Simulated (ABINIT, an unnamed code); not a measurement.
# Er: heat capacity C_V against temperature, fitted and tested on a withheld row

System: Er, 2 Er in the cell, space group P6_3/mmc. Cell as run: a = 3.564, b = 3.564, c = 5.564 Å, angles 90.0, 90.0, 120.0°, 2 atoms.

Method: DFT PBE, scalar-relativistic, plane waves, PseudoDojo norm-conserving, 4f in core pseudopotentials (ABINIT 10.8.3). Settings shared by all rows: cutoff 22 Ha, 12×12×6 k-mesh, nonlocal form Legendre, Gaussian occupations, smearing width 0.01 Ha, 4×4×2 q-mesh, DOS mesh 15×15×8. The files freeze the 4f shell of Er into the core, so its moment is left out. The base run prints -1.1 GPa, mostly the error of a finite basis; the relaxation, with a smoothed and higher cutoff, had brought the cell to rest. λ is 0.69 by tetrahedra on the dense mesh and 0.60 by the unnamed code's sums without a broadening; neither is converged in the meshes. These are harmonic frequencies at zero temperature: anharmonic shifts and linewidths and thermal expansion are left out. Spin-orbit coupling is left out, which can matter for the heavy elements here. The 4f electrons are frozen in the core as for a trivalent ion, so their moments and any magnetic order are left out. The cutoff lies under the value recommended for these files.

Harmonic thermodynamic functions per atom, summed over the density of states scaled to three modes an atom; melting is ignored.

The table, with one value held back:

```csv
temperature (K),heat capacity C_V (J/mol-atom/K)
0,0.00
50,16.49
100,22.32
200,24.25
300,?
400,24.77
500,24.83
600,24.86
700,24.89
800,24.90
900,24.91
1000,24.92
```

Choose a law, fit it, and give the withheld heat capacity C_V (temperature = 300 K).

**Law.** At high temperature the harmonic heat capacity approaches 3R as C_V = 3R (1 − Θ²/20T² + b/T⁴), a parabola in 1/T², with Θ the second-moment Debye temperature. Only rows above 0.85 × 3R are used. In symbols, C_V = c0 + c1 w + c2 w², w = 10⁴/T², with heat capacity C_V in J/mol-atom/K.

**Fit.** Least squares on 9 rows gives c0 = 24.9447, c1 = -2.8321 and c2 = 0.20735.

```csv
temperature (K),w,computed,fit,computed − fit
100,1,22.32,22.320,0.000
200,0.25,24.25,24.250,0.000
400,0.0625,24.77,24.769,0.001
500,0.04,24.83,24.832,-0.002
600,0.027778,24.86,24.866,-0.006
700,0.020408,24.89,24.887,0.003
800,0.015625,24.90,24.900,0.000
900,0.012346,24.91,24.910,0.000
1000,0.01,24.92,24.916,0.004
```

The intercept, 24.94, stands against 3R = 24.94 J/(mol K). From the linear term, Θ = √(−20 × 10⁴ c1 / c0) = 151 K.

**Prediction.** At temperature = 300 K, w = 0.11111, so the law predicts 24.633 J/mol-atom/K. The computed value is 24.63 J/mol-atom/K, within one unit of its last digit of the prediction. The row lies between fitted rows, so this is an interpolation. The miss is of the size of the rounding of the printed values.

Measured cost of this study's runs, whether or not they are used above (ABINIT, PBE, Er, 2 atoms, k-mesh 12×12×6, cutoff 22 Ha), on shared hosts:

| run | q-mesh | hardware | wall time |
| --- | --- | --- | --- |
| single point | – | 16 MPI ranks of Arm Neoverse V2 | 7.5 s |
| phonons by linear response | 4×4×2 | 16 MPI ranks of Arm Neoverse V2 | 17 min |
| phonon density of states | 4×4×2 | 1 thread of Arm Neoverse V2 | 0.57 s |

Each time is that of one step. Some steps read the files of earlier runs, which need not all be listed here.

[Host names and launcher messages were left out of these logs when they were recorded.]

[Logs are printed without paths, hosts, clocks, repeated set-up lines and the standing remarks that a program may print on its own settings, such as how far it seeks lower states.]

[Hosts, paths, dates, database ids (printed as entryN), source tags and the programs' standing remarks are cut or masked in the printed files.]
